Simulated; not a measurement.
## Preparing K2S (Fm-3m) as a host crystal

Before any defect goes in: K2S (Fm-3m) at rest, and how it screens a charge.

Main program and level: unnamed code; plane-wave PAW DFT, PBEsol; relaxation of the host's cell and atoms, in the first sound run; inputs show where later runs differ.

### Step 1. Set-up

The structure is cubic, space group Fm-3m (No. 225). Conventional cell: a = 7.414 Å, b = 7.414 Å, c = 7.414 Å, α = 90.00°, β = 90.00°, γ = 90.00°. Nearest to K lie 4 S at 3.21 Å. S has 8 K at 3.21 Å nearest. Farther neighbours and most contacts between anions are not listed.

### Step 2. Host cell relaxation

Cell and atoms are relaxed together, until forces and stress fall under their thresholds.

The input, cell/input.yaml:

```yaml
crystal:
  lattice:
    - [0.0, 3.7069395, 3.7069395]
    - [3.7069395, 0.0, 3.7069395]
    - [3.7069395, 3.7069395, 0.0]
  atoms:
    - { symbol: K, position: [0.75, 0.75, 0.75] }
    - { symbol: K, position: [0.25, 0.25, 0.25] }
    - { symbol: S, position: [0.0, 0.0, 0.0] }
basis:
  ecutwfc: 420
  xc_grid: 2
hamiltonian:
  xc: pbesol
kpoints:
  mp_grid: { grid: [7, 7, 7] }
scf:
  occupations: { method: fixed }
  max_iter: 100
relax:
  f_tol: 0.005
  max_steps: 60
  cell: {}
output:
  forces: true
  stress: true
checkpoint:
  write: "../cell.run"
  compress: false
  write_wavefunctions: false
  write_every: 100000
```

Run with:

```bash
> dft run input.yaml --threads 32 --pin off --max-ram 131891MiB --backend cpu --events-out ev --progress --plain --runs-dir out
```

Numbers of over 12 decimals in the logs are rounded to 6 here.

What it wrote:

```text
[... repeated set-up lines and file paths are left out, and long positions are rounded to six places ...]
Engine: dft, aarch64-unknown-linux-gnu
Pseudopotentials: kind: paw
Pseudopotential: K, paw, valence charge 9, recommended cutoff 420 eV (normal), K.paw
Pseudopotential: S, paw, valence charge 6, recommended cutoff 420 eV (normal), S.paw
Functional definition: PBEsol
  exchange = pbesol_x
  correlation = pbesol_c
Crystal: 3 atoms, lattice volume = 101.877 Å³
Basis set: ecut = 420 eV, 1989 PW (Γ), exchange–correlation on 72×72×72 points (8 copies of the dense FFT grid, shifted against one another)
Bands: 16, of which v1, the nominal top of the filled ones, is band 12 counted from 1 (11 counted from 0)
Symmetry: 48 space group operations
Space group: Fm-3m (ITA 225), of the structure as read, at distance tolerance 4.7e-5 Å
k-points: 20 of 343
Non-local potential: K, projectors of the file, l = 0: 3, l = 1: 2, l = 2: 2
Non-local potential: S, projectors of the file, l = 0: 2, l = 1: 2, l = 2: 2
PAW form: soft (Blöchl's): semilocal exchange-correlation on the pseudo side does not see the compensation charge
PAW frozen core: K, regenerated for the run's functional, and the local potential with it (the file was generated under x = pbe(κ = 0.804, μ = 0.219515), c = pbe(β = 0.066725))
PAW frozen core: S, regenerated for the run's functional, and the local potential with it (the file was generated under x = pbe(κ = 0.804, μ = 0.219515), c = pbe(β = 0.066725))
PAW one-centre angular grid: K, 110 points (default); XC on 64 Gauss nodes
PAW one-centre angular grid: S, 110 points (default); XC on 64 Gauss nodes
Initial density: superposition of atomic densities (neutral atoms: chi_scale 0, normalization atom), corrected by the library's trained network
Initial wavefunctions: pseudopotential atomic-orbital guess
Functional: x = pbesol(κ = 0.804, μ = 0.123457), c = pbesol(β = 0.046)
SCF iter   1: F=—  HF=-3920.187315 eV  |Δ(HF+E_count)|=         —  Δρ=2.68e-3  dr2=1.08e-2  Hψ=1465
preconditioner: auto → none  [insulator: Δε(μ)=2.227 eV  Ē_g=13.863 eV  n_scr=14 (ndim 8)  ℏωp=16.5 eV  f_vac=0.137  ε∞_Penn≈2.4]
SCF iter   2: F=—  HF=-3920.183160 eV  |Δ(HF+E_count)|=   4.15e-3  Δρ=9.23e-4  dr2=7.31e-4  Hψ=683
SCF iter   3: F=—  HF=-3920.182996 eV  |Δ(HF+E_count)|=   1.64e-4  Δρ=4.27e-4  dr2=1.26e-4  Hψ=452
SCF iter   4: F=—  HF=-3920.182992 eV  |Δ(HF+E_count)|=   3.37e-6  Δρ=1.80e-4  dr2=1.93e-5  Hψ=375
SCF iter   5: F=—  HF=-3920.182979 eV  |Δ(HF+E_count)|=   1.33e-5  Δρ=3.17e-5  dr2=6.38e-7  Hψ=404
SCF iter   6: F=-3920.182979 eV  HF=-3920.182979 eV  |Δ(HF+E_count)|=   3.43e-7  Δρ=2.79e-6  dr2=8.73e-9  Hψ=1118
SCF 1 converged in 6 iterations: F = -3920.182979 eV  dr2 = 8.73e-9
  greatest PAW one-centre occupation: 0.987 electrons in one spin orbital (limit 2), on the K atom at site 1 (counted from 0), in its partial waves of l = 0
relax step   1: F+E_penalty+E_count = -3920.18297923 eV  Δ(F+E_penalty+E_count) = +0.000e0 eV  max|allowed force component| = 6.168e-18 eV/Å  Δτ_max = 0.0000 Å  P = -0.586 GPa  Ω = 101.877 Å³  (6 SCF iters, dr2 threshold 1.00e-7 eV, accepted)
[... the SCF cycles and remarks between the steps are left out from here to the last step ...]
relax step   2: F+E_penalty+E_count = -3920.18765733 eV  Δ(F+E_penalty+E_count) = -4.678e-3 eV  max|allowed force component| = 5.705e-17 eV/Å  Δτ_max = 0.0000 Å  P = -0.278 GPa  Ω = 100.158 Å³  energy of the carried Pulay correction = +1.073e-5 eV  (4 SCF iters, dr2 threshold 3.00e-7 eV, accepted)
relax step   3: F+E_penalty+E_count = -3920.18892398 eV  Δ(F+E_penalty+E_count) = -1.267e-3 eV  max|allowed force component| = 6.168e-17 eV/Å  Δτ_max = 0.0000 Å  P = +0.016 GPa  Ω = 98.653 Å³  energy of the carried Pulay correction = +2.027e-5 eV  (4 SCF iters, dr2 threshold 1.94e-7 eV, accepted)
Initial wavefunctions: pseudopotential atomic-orbital guess (no wavefunctions were taken with the density)
iter 1 solved again at ethr=2.22e-7 eV; its pass at ethr=3.10e-3 eV (dr2=5.32e-5 eV) is discarded
SCF iter   1: F=—  HF=-3920.188916 eV  |Δ(HF+E_count)|=         —  Δρ=1.01e-5  dr2=8.05e-8  Hψ=2403
SCF iter   2: F=—  HF=-3920.188905 eV  |Δ(HF+E_count)|=   1.11e-5  Δρ=3.85e-6  dr2=2.51e-8  Hψ=559
SCF iter   3: F=—  HF=-3920.188905 eV  |Δ(HF+E_count)|=   3.97e-8  Δρ=2.40e-6  dr2=6.07e-9  Hψ=399
SCF iter   4: F=—  HF=-3920.188905 eV  |Δ(HF+E_count)|=   1.95e-8  Δρ=3.42e-7  dr2=6.83e-11  Hψ=501
SCF iter   5: F=-3920.188905 eV  HF=-3920.188905 eV  |Δ(HF+E_count)|=  1.34e-10  Δρ=5.90e-8  dr2=1.51e-12  Hψ=1416
SCF 4 converged in 5 iterations: F = -3920.188905 eV  dr2 = 1.51e-12
relax step   4: F+E_penalty+E_count = -3920.18890522 eV  Δ(F+E_penalty+E_count) = +1.876e-5 eV  max|allowed force component| = 5.089e-17 eV/Å  Δτ_max = 0.0000 Å  P = +0.015 GPa  Ω = 98.653 Å³  stress off target by 1.52e-2 GPa  SCF on the basis re-selected at this cell (its energy is not comparable with the rows above)  (5 SCF iters)
basis re-selected at this cell: Δ(F+E_penalty+E_count) = +1.876e-5 eV, ΔP = -0.000 GPa vs the last step (what re-selecting the basis moved, of the pressure what is left beyond the Pulay correction that the steps carried, after the strain that the cell walked [...]
SCF converged after 5 iterations
Free energy (F): -3920.188905 eV
Harris-Foulkes:  -3920.188905 eV  (|F-HF|=2.27e-12)
Internal energy: -3920.188905 eV  (E = F + TS)
E sigma→0 (E₀):  -3920.188905 eV
Fermi energy:    2.687415 eV
--- Per-component energies (eV) ---
  E_band       = -222.175555
  E_kinetic    = 615.192312
  E_local      = -1357.072545  (includes V_loc(G=0)·N_el)
  E_nonlocal   = 55.722350
  E_hartree    = 471.830363
  E_xc         = -363.927759
  E_vxc        = -415.857317  (∫ρ·V_xc dr)
  E_paw        = -2107.801608  (= ΣΔE_a)
  E_vpaw       = -63.821038  (= ΣTr[D̂ρ^β])
  E_aug_tail   = -0.000004  (compensation charges beyond the density's cutoff)
  E_ewald      = -1234.409734
  E_core_change = 0.277720  (= ΣΔE_core)
  E_smearing   = -0.000000  (= −TS)
  E_closure    = 0.000000  (closes the sum)
  Σ components = -3920.188905   (vs F -3920.188905, Δ=0.00e0)
--- Forces (eV/Å), atoms counted from 1 ---
  atom   1  K      0.00000000    -0.00000000    -0.00000000
  atom   2  K     -0.00000000     0.00000000     0.00000000
  atom   3  S     -0.00000000     0.00000000    -0.00000000
  max |Σ_I F_I| component: 5.55e-17 eV/Å
--- Stress (GPa, compression-positive) ---
        0.015189      -0.000000      -0.000000
       -0.000000       0.015189      -0.000000
       -0.000000      -0.000000       0.015189
  P = ⅓ Tr σ = 0.0152 GPa (0.152 kbar)
--- Relaxed structure (3 steps of the walk, 3 accepted, 1 SCFs on fresh bases) ---
  F+E_penalty+E_count = -3920.18890522 eV   max|allowed force component| = 5.089e-17 eV/Å   (the final SCF, on the basis selected at the relaxed cell)
  cell:  # Å, volume = 98.6532 Å³
    - [0, 3.667417, 3.667417]
    - [3.667417, 0, 3.667417]
    - [3.667417, 3.667417, 0]
  atoms:
    - { symbol: K, position: [0.75, 0.75, 0.75] }
    - { symbol: K, position: [0.25, 0.25, 0.25] }
    - { symbol: S, position: [0, 0, 0] }
```

Elapsed: 0.76 s, on 32 threads of Arm Neoverse V2, shared host; peak memory 0.23 GiB; 12 s of CPU time.

The steps of the relaxation:

```tsv
step	energy less that of the first step (eV)	largest force component (eV/Å)	pressure (GPa)	volume (Å³)
1	0.0000	0.0000	-0.59	101.88
2	-0.0047	0.0000	-0.28	100.16
3	-0.0059	0.0000	0.02	98.65
4*	-0.0059	0.0000	0.02	98.65
```

Relaxation steps marked * repeat the geometry before them on a plane-wave basis chosen anew for their cell, so energy and pressure can jump there.

Forces are held to the 48 operations that the run works with; a distortion that breaks them can't arise in this run.

```tsv
conventional cell, symmetrised	before	after	change
a (Å)	7.414	7.335	-1.1 %
b (Å)	7.414	7.335	-1.1 %
c (Å)	7.414	7.335	-1.1 %
volume (Å³/atom)	33.96	32.88	-3.2 %
```

Final coordinates:

```xyz
3
Lattice="0.0000 3.6674 3.6674 3.6674 0.0000 3.6674 3.6674 3.6674 0.0000" Properties=species:S:1:pos:R:3 pbc="T T T"
K     5.5011    5.5011    5.5011
K     1.8337    1.8337    1.8337
S     0.0000    0.0000    0.0000
```

This step gave:

```yaml
pressure: 0.01519 GPa
```

The relaxation ends with a pressure of 0.02 GPa.

### Step 3. Dielectric tensors of the host

The response to a uniform electric field gives the electronic dielectric tensor.

This step: plane-wave PAW DFPT, PBEsol; dielectric tensors, Born charges and zone-centre modes of the host.

The input, eps/input.yaml:

```yaml
crystal:
  lattice:
    - [0.0, 3.6674174975, 3.6674174975]
    - [3.6674174975, 0.0, 3.6674174975]
    - [3.6674174975, 3.6674174975, 0.0]
  atoms:
    - { symbol: K, position: [0.75, 0.75, 0.75] }
    - { symbol: K, position: [0.25, 0.25, 0.25] }
    - { symbol: S, position: [0.0, 0.0, 0.0] }
basis:
  ecutwfc: 420
hamiltonian:
  xc: pbesol
kpoints:
  mp_grid: { grid: [6, 6, 6] }
scf:
  occupations: { method: fixed }
  max_iter: 100
phonons:
  method: dfpt
  dielectric: true
  rigid_motions: translations
```

What it wrote:

```text
[...]
Crystal: 3 atoms, lattice volume = 98.653 Å³
Basis set: ecut = 420 eV, 1917 PW (Γ), exchange–correlation on 72×72×72 points (8 copies of the dense FFT grid, shifted against one another)
Bands: 16, of which v1, the nominal top of the filled ones, is band 12 counted from 1 (11 counted from 0)
[... 1 set-up line as in the run before ...]
k-points: 46 of 216 (irreducible under 4 space group operations, time reversal used)
[...]
SCF iter   1: F=—  HF=-3920.193240 eV  |Δ(HF+E_count)|=         —  Δρ=2.73e-3  dr2=1.05e-2  Hψ=3367
[...]
SCF iter   8: F=-3920.188901 eV  HF=-3920.188901 eV  |Δ(HF+E_count)|=  1.09e-10  Δρ=1.64e-8  dr2=4.15e-13  Hψ=4573
SCF 1 converged in 8 iterations: F = -3920.188901 eV  dr2 = 4.15e-13
[...]
NSCF: frozen V_eff on 2 k-points
DFPT response loops at Γ: preconditioner auto → none (the input reference at scf.mixing.eps_inf says where Resta's filter doesn't serve); β = 0.50; Broyden in place of MSR1
── the response to a field inside a basis, on 6×6×6 k-points: an SCF that follows is theirs, and a resumed run solves both again ──
Bands: 13, of which v1, the nominal top of the filled ones, is band 12 counted from 1 (11 counted from 0)
k-points: 28 of 216 (irreducible under 12 space group operations)
[...]
Eigensolver: Dense (28 Hₖ)
SCF iter   1: F=—  HF=-3920.186310 eV  |Δ(HF+E_count)|=         —  Δρ=4.36e-5  dr2=3.44e-7
SCF iter   2: F=-3920.186311 eV  HF=-3920.186310 eV  |Δ(HF+E_count)|=   4.83e-7  Δρ=2.13e-5  dr2=7.11e-8
SCF 1 converged in 2 iterations: F = -3920.186311 eV  dr2 = 7.11e-8
[...]
SCF converged after 8 iterations
Free energy (F): -3920.188901 eV
[...]
Internal energy: -3920.188901 eV  (E = F + TS)
E sigma→0 (E₀):  -3920.188901 eV
Fermi energy:    2.693470 eV
[...]
--- Band table (eV; the first three rows and the last of 46) ---
[...]
[... further k-points left out ...]
--- Phonons (Γ-DFPT): 2 representative perturbations + reference, on 46 of 216 k-points (Σ response iterations 6) ---
  k mesh reduced under 4 symmetry operations, with k and −k counted as one. Each operation leaves every solved perturbation unchanged. A smaller set is not considered because the run solves the response to a homogeneous field
  ASR residual: 2.270e-5 → 0.000e0 eV/Å²; symmetrization residual: 2.920e-6 eV/Å²
  ASR residual per site (eV/Å²): 3.66e-6 3.66e-6 2.27e-5
  Γ frequencies (cm⁻¹): 0.00 0.00 0.00 127.16 127.16 127.16 165.58 165.58 165.58
  ε∞ (high-frequency dielectric tensor):
        3.159579     0.000000     0.000000
        0.000000     3.159579     0.000000
        0.000000     0.000000     3.159579
  ε⁰ (static dielectric tensor: ions relaxed, cell fixed):
        6.146964     0.000000     0.000000
        0.000000     6.146964     0.000000
        0.000000     0.000000     6.146964
  ε⁰ − ε∞ (ionic part):
        2.987385     0.000000     0.000000
        0.000000     2.987385     0.000000
        0.000000     0.000000     2.987385
  softest optical mode at Γ: 127.16 cm⁻¹; the repairs (sum rule, projections) moved no ω² at Γ by more than (0.64 cm⁻¹)²
  Born effective charges Z* (e; rows j = field, columns β = displacement):
    site 0:
         0.96615   -0.00000   -0.00000
        -0.00000    0.96615    0.00000
         0.00000   -0.00000    0.96615
    site 1:
         0.96615   -0.00000   -0.00000
        -0.00000    0.96615    0.00000
         0.00000   -0.00000    0.96615
    site 2:
        -1.93229    0.00000    0.00000
         0.00000   -1.93229   -0.00000
        -0.00000    0.00000   -1.93229
  Z* charge neutrality: 3.715e-4 e pre-enforcement
  solved inside a basis spanned on kpoints, on 6×6×6 k-points, its susceptibility summed on 10×10×10: ε∞ is read to err by 6.8e-3, Z* by 9.6e-3 e (field_mesh: kpoints solves on kpoints); Z* is corrected for what the basis lacks
  optical modes at Γ without the LO–TO term, one row a degenerate level:
      ω (cm⁻¹)  modes    IR ((D/Å)²/amu)
        127.16      3             0.0000
        165.58      3            11.3653
  optical modes at Γ + LO–TO along q̂ = [1.0000, 0.0000, 0.0000]:
      ω (cm⁻¹)  modes    IR ((D/Å)²/amu)
        127.16      3             0.0000
        165.58      2             7.5769
        230.95      1             3.7884
  optical modes at Γ + LO–TO along q̂ = [0.0000, 1.0000, 0.0000]:
      ω (cm⁻¹)  modes    IR ((D/Å)²/amu)
        127.16      3             0.0000
        165.58      2             7.5769
        230.95      1             3.7884
  optical modes at Γ + LO–TO along q̂ = [0.0000, 0.0000, 1.0000]:
      ω (cm⁻¹)  modes    IR ((D/Å)²/amu)
        127.16      3             0.0000
        165.58      2             7.5769
        230.95      1             3.7884
```

Wall time 4.9 s (32 threads); peak memory 0.61 GiB; 96 s of CPU time.

In the SCF lines HF is the Harris–Foulkes energy and dr2 the Hartree energy of the density residual, in eV; the loop may stop once dr2 is under the threshold and the program's other checks hold. Hψ counts applications of the Hamiltonian.

Electronic dielectric tensor:

```
3.16 0.00 0.00
0.00 3.16 0.00
0.00 0.00 3.16
```

Static dielectric tensor:

```
6.15 0.00 0.00
0.00 6.15 0.00
0.00 0.00 6.15
```

The electronic dielectric tensor is isotropic, 3.16. The static dielectric tensor is isotropic, 6.15.

### Step 4. Results

```
primitive cell vectors, lengths                : 5.187, 5.187, 5.187 Å
electronic dielectric constant                 : 3.16
static dielectric constant                     : 6.15
gap on the k-mesh of the response run (PBEsol) : 2.35 eV
```

**Reading.** The cell shrank by 3.2 % in volume. The k-mesh can miss the band edges, so this gap is an upper bound at this level. All at zero temperature.

[Logs are printed without paths, hosts, clocks, repeated set-up lines and the standing remarks that a program may print on its own settings, such as how far it seeks lower states.]

[Hosts, paths, dates, database ids (printed as entryN), source tags and the programs' standing remarks are cut or masked in the printed files.]

[Runs of the host that timed out are not shown.]

[For some hosts the program warned that the k-mesh of the response run may be too coarse for force constants and the static dielectric constant; such warnings are not always shown.]
